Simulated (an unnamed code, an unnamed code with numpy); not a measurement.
# How the level of theory moves the band edges of AcCl3

Which level of theory is worth its cost for the band edges of AcCl3?

Main program and level: unnamed code; DFT LDA, scalar-relativistic, plane waves, PAW, in the first sound run; inputs show where later runs differ.

The database entry behind the starting cell is an old determination (1948), so it need not match the best structure at ambient conditions.

In doubt: masses and optical values from hybrid runs of this build are listed as unsure (step 5), which bears on masses.

## Step 1: Set-up

Symmetry: P6_3/m, No. 176, hexagonal system. Conventional cell: a = 7.630 Å, b = 7.630 Å, c = 4.560 Å, α = 90.00°, β = 90.00°, γ = 120.00°. Nearest to Ac lie 9 Cl at 3.03 to 3.09 Å. Nearest to Cl lie 3 Ac at 3.03 to 3.09 Å. Farther neighbours and most contacts between anions are not listed.

Structure file:

```cif
data_structure
_symmetry_space_group_name_H-M 'P 1'
_symmetry_Int_Tables_number 1
_cell_length_a 7.6300
_cell_length_b 7.6300
_cell_length_c 4.5600
_cell_angle_alpha 90.000
_cell_angle_beta 90.000
_cell_angle_gamma 120.000
_cell_volume 229.90
loop_
_atom_site_label
_atom_site_type_symbol
_atom_site_fract_x
_atom_site_fract_y
_atom_site_fract_z
_atom_site_occupancy
Ac1 Ac 0.33333 0.66667 0.25000 1
Ac2 Ac 0.66667 0.33333 0.75000 1
Cl3 Cl 0.37500 0.29200 0.25000 1
Cl4 Cl 0.08300 0.37500 0.75000 1
Cl5 Cl 0.70800 0.08300 0.25000 1
Cl6 Cl 0.62500 0.70800 0.75000 1
Cl7 Cl 0.91700 0.62500 0.25000 1
Cl8 Cl 0.29200 0.91700 0.75000 1
```

## Step 2: The cell as tabulated

The cell keeps its given size, so that the results do not carry the functional's error in volume. The ions relax in it.

input.yaml

```yaml
crystal:
  lattice:
    - [7.63, 0.0, 0.0]
    - [-3.815, 6.607774, 0.0]
    - [0.0, 0.0, 4.56]
  atoms:
    - { symbol: Ac, position: [0.333333, 0.666667, 0.25] }
    - { symbol: Ac, position: [0.666667, 0.333333, 0.75] }
    - { symbol: Cl, position: [0.375, 0.292, 0.25] }
    - { symbol: Cl, position: [0.083, 0.375, 0.75] }
    - { symbol: Cl, position: [0.708, 0.083, 0.25] }
    - { symbol: Cl, position: [0.625, 0.708, 0.75] }
    - { symbol: Cl, position: [0.917, 0.625, 0.25] }
    - { symbol: Cl, position: [0.292, 0.917, 0.75] }
kpoints:
  mp_grid: { grid: [6, 6, 6] }
hamiltonian:
  xc: lda
scf:
  occupations: { method: gaussian, width: 0.02 }
output:
  forces: true
  stress: true
  eigenvalues: true
  populations: true
  write_density: true
  write_potential: true
  elf: true
  volumetric_format: npy
relax:
  adjacent_minimum: "off"
  f_tol: 0.001
  max_steps: 60
```

Command:

```console
$ dft run input.yaml --threads 4 --pin off --max-ram 9216MiB --backend cpu --events-out ev --progress --plain --runs-dir out
```

Numbers of over 12 decimals in the logs are rounded to 6 here.

The log of the run:

```text
[...]
- { symbol: Cl, position: [0.604376, 0.690721, 0.75] }
    - { symbol: Cl, position: [0.913655, 0.604376, 0.25] }
    - { symbol: Cl, position: [0.309279, 0.913655, 0.75] }
--- Löwdin populations: 8 sites ---
  site symbol       q [e]
     0     Ac     20.6022
     1     Ac     20.6022
     2     Cl      7.1089
     3     Cl      7.1089
     4     Cl      7.1089
     5     Cl      7.1089
     6     Cl      7.1089
     7     Cl      7.1089
  spilling = 0.001691 (of n_electrons = 84.000000)
[key lines of the parts left out:]
SCF converged after 4 iterations
Free energy (F): -37636.969890 eV
Fermi energy:    6.950965 eV
P = ⅓ Tr σ = -1.8984 GPa (-18.984 kbar)
```

The job ended after 67 s (4 threads of Arm Neoverse V1, shared host; peak memory 1.3 GiB; 4.3 min of CPU time).

Step by step:

| step | energy less that of the first step (eV) | largest force component (eV/Å) |
| --- | --- | --- |
| 1 | 0.0000 | 0.5186 |
| 2 | -0.2283 | 0.0914 |
| 3 | -0.2345 | 0.0043 |
| 4 | -0.2345 | 0.0043 |
| 5 | -0.2345 | 0.0000 |

The run keeps the 12 symmetry operations that it works with, so distortions that break them were not tested.

The atoms that moved most (Å):

```csv
atom,dx,dy,dz,length
Cl7,0.053,-0.136,0.000,0.146
Cl4,-0.053,0.136,0.000,0.146
Cl3,0.091,0.114,0.000,0.146
Cl8,0.145,-0.022,0.000,0.146
Cl6,-0.091,-0.114,0.000,0.146
Cl5,-0.145,0.022,0.000,0.146
```

Numbers from this step:

```
free energy                         : -37636.9699 eV
pressure                            : -1.898 GPa
energy per atom                     : -4704.6212 eV
volume per atom                     : 28.74 Å³/atom
VBM k                               : 0, -0.5, 0
CBM k                               : 0, 0, 0
gap on the ground-state mesh        : 4.933 eV
direct gap on the ground-state mesh : 5.009 eV
```

The relaxation ends 29 meV an atom lower, with a largest force component of 4.6e-5 eV/Å.

## Step 3: Curvature at the band edges

Central differences along 13 directions give the curvature at each extremum. Two step lengths are used, which the caption names.

input.yaml

```yaml
crystal:
  lattice:
    - [7.6300000976, 0.0, 0.0]
    - [-3.8150000488, 6.6077739154, 0.0]
    - [0.0, 0.0, 4.56]
  atoms:
    - { symbol: Ac, position: [0.3333333333, 0.6666666667, 0.25] }
    - { symbol: Ac, position: [0.6666666667, 0.3333333333, 0.75] }
    - { symbol: Cl, position: [0.3956236175, 0.309278595, 0.25] }
    - { symbol: Cl, position: [0.0863450225, 0.3956236175, 0.75] }
    - { symbol: Cl, position: [0.690721405, 0.0863450225, 0.25] }
    - { symbol: Cl, position: [0.6043763825, 0.690721405, 0.75] }
    - { symbol: Cl, position: [0.9136549775, 0.6043763825, 0.25] }
    - { symbol: Cl, position: [0.309278595, 0.9136549775, 0.75] }
kpoints:
  mp_grid: { grid: [6, 6, 6] }
hamiltonian:
  xc: lda
scf:
  occupations: { method: gaussian, width: 0.01 }
  n_extra_bands: 14
output:
  eigenvalues: true
  eigenstates:
    kpoints:
      - [0.0, 0.0, 0.0]
      - [0.009714818, -0.004857409, 0.0]
      - [0.0, 0.008413279, 0.0]
      - [0.0, 0.0, 0.005805972]
      - [0.006869414, 0.00251438, 0.0]
      - [0.006869414, -0.009383793, 0.0]
      - [0.006869414, -0.003434707, 0.004105442]
      - [0.006869414, -0.003434707, -0.004105442]
      [... 98 more points cut here ...]
checkpoint:
  read: start.run
  write: ck
  compress: false
  write_wavefunctions: false
  write_every: 100000
```

The log of the run:

```text
[...]
Crystal: 8 atoms, lattice volume = 229.903 Å³
Basis set: ecut = 590 eV, 7471 PW (Γ)
Bands: 56, of which v1, the nominal top of the filled ones, is band 42 counted from 1 (41 counted from 0)
Symmetry: 12 space group operations
[...]
k-points: 32 of 216
[...]
--- Band table (eV; the first three rows and the last of 32) ---
  k-point 0: bands = [... 38 lower, 4.0303, 4.3806, 4.4084, 4.4084, 9.4176, 10.0103, 10.0103, 10.1044, ... 10 higher]
  k-point 1: bands = [... 38 lower, 3.9893, 3.9936, 4.2845, 4.2845, 9.5744, 9.9660, 9.9660, 10.5537, ... 10 higher]
  k-point 2: bands = [... 38 lower, 3.8531, 3.8531, 4.1460, 4.1460, 9.9822, 10.1638, 10.1638, 10.6901, ... 10 higher]
  k-point 31: bands = [... 38 lower, 3.9653, 3.9653, 4.1893, 4.1893, 10.7111, 10.7111, 10.7854, 10.7854, ... 10 higher]
[key lines of the parts left out:]
SCF converged after 3 iterations
Free energy (F): -37636.969890 eV
Fermi energy:    6.950930 eV
```

It took 50 s on 4 threads; peak memory 1.8 GiB; 3.3 min of CPU time.

Numbers from this step:

```
gap                             : 4.933 eV
least direct gap at the extrema : 5.009 eV
```

Principal masses from central differences at 0.008 and 0.03 1/Å; none where several bands meet, where no mass tensor could be fitted or where the gap at the point is too small for a parabola. Band extrema:

```csv
band,point,k1,k2,k3,valleys in the zone,degeneracy,E - E_VBM (eV),direct gap there (eV),m1 (m_e),m2 (m_e),m3 (m_e),DOS mass of one valley (m_e),conductivity mass (m_e),non-parabolicity (1/eV)
conduction,Γ,0,0,0,1,1,4.933,5.009,0.788,0.788,1.17,0.899,0.884,-
valence,M,0,-0.5,0,3,1,0,5.234,1.07,1.51,2.98,1.69,1.55,-
```

The refined gap is 4.933 eV, within a few meV of the value on the ground-state mesh. Spin–orbit coupling is left out, and with these heavy atoms it can move the edges and change the masses.

## Step 4: Ground state, HSE06

This step: DFT HSE06, scalar-relativistic, plane waves, PAW (unnamed code).

input.yaml

```yaml
crystal:
  lattice:
    - [7.6300000976, 0.0, 0.0]
    - [-3.8150000488, 6.6077739154, 0.0]
    - [0.0, 0.0, 4.56]
  atoms:
    - { symbol: Ac, position: [0.3333333333, 0.6666666667, 0.25] }
    - { symbol: Ac, position: [0.6666666667, 0.3333333333, 0.75] }
    - { symbol: Cl, position: [0.3956236175, 0.309278595, 0.25] }
    - { symbol: Cl, position: [0.0863450225, 0.3956236175, 0.75] }
    - { symbol: Cl, position: [0.690721405, 0.0863450225, 0.25] }
    - { symbol: Cl, position: [0.6043763825, 0.690721405, 0.75] }
    - { symbol: Cl, position: [0.9136549775, 0.6043763825, 0.25] }
    - { symbol: Cl, position: [0.309278595, 0.9136549775, 0.75] }
kpoints:
  mp_grid: { grid: [3, 3, 4] }
hamiltonian:
  xc: hse06
scf:
  occupations: { method: gaussian, width: 0.01 }
output:
  forces: true
  stress: true
  eigenvalues: true
  populations: true
```

The log of the run:

```text
[...]
k-point 2: bands = [... 38 lower, 3.3576, 3.3576, 3.3576, 3.3576, 11.5684, 11.5684, 11.6773, 11.6773, ... 5 higher]
  k-point 8: bands = [... 38 lower, 3.2570, 3.2570, 3.4842, 3.4842, 11.6190, 11.6190, 11.7389, 11.7389, ... 5 higher]
--- Löwdin populations: 8 sites ---
  site symbol       q [e]
     0     Ac     20.4059
     1     Ac     20.4059
     2     Cl      7.1750
     3     Cl      7.1750
     4     Cl      7.1750
     5     Cl      7.1750
     6     Cl      7.1750
     7     Cl      7.1750
  spilling = 0.001649 (of n_electrons = 84.000000)
[key lines of the parts left out:]
Free energy (F): -38574.459685 eV
Fermi energy:    7.024814 eV
P = ⅓ Tr σ = 1.5902 GPa (15.902 kbar)
```

Run time: 6.1 min. Hardware: 4 threads; peak memory 8.1 GiB; 24 min of CPU time.

A gap read on the k-mesh alone can miss the band edges.

This step gave:

```yaml
free_energy: -38574.4597 eV
pressure: 1.590 GPa
energy_per_atom: -4821.8075 eV
vbm_k: 0, 0.3333, 0
gap_on_the_ground_state_mesh: 6.523 eV
direct_gap_on_the_ground_state_mesh: 6.561 eV
```

At this level the gap is 6.52 eV on the k-mesh of the self-consistent run, which can miss the band edges.

## Step 5: Hybrid levels at the extrema, HSE06

Exact exchange costs far more for each k-point, so these levels are solved only at the extrema found before and at a few neighbours for the electron mass.

Changes to input.yaml since step 4:

```diff
@@ -20,6 +20,12 @@
   occupations: { method: gaussian, width: 0.01 }
+  n_extra_bands: 8
 output:
-  forces: true
-  stress: true
   eigenvalues: true
-  populations: true
+  eigenstates:
+    kpoints:
+      - [0.0, 0.0, 0.0]
+      - [0.0, -0.5, 0.0]
+      - [-0.035840844, 0.012266655, 0.0]
+      - [0.0, 0.0, 0.021772396]
+      - [0.035840844, -0.012266655, 0.0]
+      - [0.0, 0.0, -0.021772396]
```

The log of the run:

```text
[...]
Crystal: 8 atoms, lattice volume = 229.903 Å³
Basis set: ecut = 590 eV, 7471 PW (Γ)
Bands: 50, of which v1, the nominal top of the filled ones, is band 42 counted from 1 (41 counted from 0)
[... 1 set-up line as in the run before ...]
[...]
k-points: 9 of 36
[...]
SCF iter   1: F=—  HF=-38573.084864 eV  |F-HF|=—  |Δ(HF+E_count)|=         —  Δρ=6.23e-2  dr2=2.38e1  ethr=1.00e-1  ⟨swp⟩=8.4  Hψ=1435  notcnv=0
[...]
Fermi energy:    7.024827 eV
[...]
--- Band table (eV; the first three rows and the last of 9) ---
  k-point 0: bands = [... 38 lower, 3.3248, 3.6903, 3.7254, 3.7254, 10.2865, 10.8661, 10.8661, 11.1505, ... 4 higher]
  k-point 1: bands = [... 38 lower, 3.0269, 3.2088, 3.4944, 3.4944, 10.6389, 10.8850, 10.8850, 11.6114, ... 4 higher]
  k-point 2: bands = [... 38 lower, 3.3575, 3.3575, 3.3575, 3.3575, 11.5685, 11.5685, 11.6773, 11.6773, ... 4 higher]
  k-point 8: bands = [... 38 lower, 3.2570, 3.2570, 3.4842, 3.4842, 11.6190, 11.6190, 11.7390, 11.7390, ... 4 higher]
[key lines of the parts left out:]
Free energy (F): -38574.459699 eV
```

The job ended after 13 min (4 threads; peak memory 7.4 GiB; 51 min of CPU time).

Numbers from this step:

- gap: 6.493 eV

From the run's Fermi level; bands 1 to 42 are filled. Levels at the listed points:

| k1 | k2 | k3 | band 40 (eV) | band 41 (eV) | band 42 (eV) | band 43 (eV) | band 44 (eV) | band 45 (eV) |
| --- | --- | --- | --- | --- | --- | --- | --- | --- |
| 0 | 0 | 0 | -3.335 | -3.299 | -3.299 | 3.262 | 3.841 | 3.841 |
| 0 | -0.5 | 0 | -3.762 | -3.6 | -3.231 | 3.567 | 3.886 | 3.955 |
| -0.0358 | 0.0123 | 0 | -3.337 | -3.305 | -3.299 | 3.266 | 3.839 | 3.844 |
| 0 | 0 | 0.0218 | -3.342 | -3.302 | -3.302 | 3.265 | 3.84 | 3.84 |
| 0.0358 | -0.0123 | 0 | -3.337 | -3.305 | -3.299 | 3.266 | 3.839 | 3.844 |
| 0 | 0 | -0.0218 | -3.342 | -3.302 | -3.302 | 3.265 | 3.84 | 3.84 |

The gap goes from 4.93 eV at the first level to 6.49 eV, as exact exchange lowers the filled states against the empty ones.

## Step 6: The levels side by side

This step: a comparison of the levels above (unnamed code with numpy post-processing).

Conductivity masses. Electrons: from the curvature at the edge. Holes: thermal values at 300 K, over all valleys and branches. Hybrid rows hold curvatures from a few points. CPU times add up the ground-state, band and mass runs of each level on shared hosts; where the first level's ground state is a relaxation, they do not compare like with like.

| level | gap (eV) | VBM | CBM | electron conductivity mass (mₑ) | hole conductivity mass (mₑ) | CPU (s) |
| --- | --- | --- | --- | --- | --- | --- |
| LDA, PAW | 4.933 | M | Γ | 0.884 | 2.14 | 604 |
| HSE06, PAW | 6.493 | M | Γ | 0.857 | - | 4517 |

## Step 7: Results

```
LDA, PAW   : gap 4.93 eV, M to Γ, electron conductivity mass 0.884 mₑ
HSE06, PAW : gap 6.49 eV, M to Γ, electron conductivity mass 0.857 mₑ
```

The electron mass moves less than the gap (0.86 to 0.88 mₑ), so the choice among these levels matters little for it. The hybrid's mass rests on level differences of a few meV at one step length, so it is rough. At the common cell the levels leave pressures from -1.9 to 1.6 GPa; each relaxed on its own would give another gap. All levels share one cell, so the differences come from the level of theory, and a little from the coarser k-mesh of the hybrid.

[Launcher and loader lines and one remark on files are left out of these logs.]

[Logs are printed without paths, hosts, clocks, repeated set-up lines and the standing remarks that a program may print on its own settings, such as how far it seeks lower states.]

[Hosts, paths, dates, database ids (printed as entryN), source tags and the programs' standing remarks are cut or masked in the printed files.]
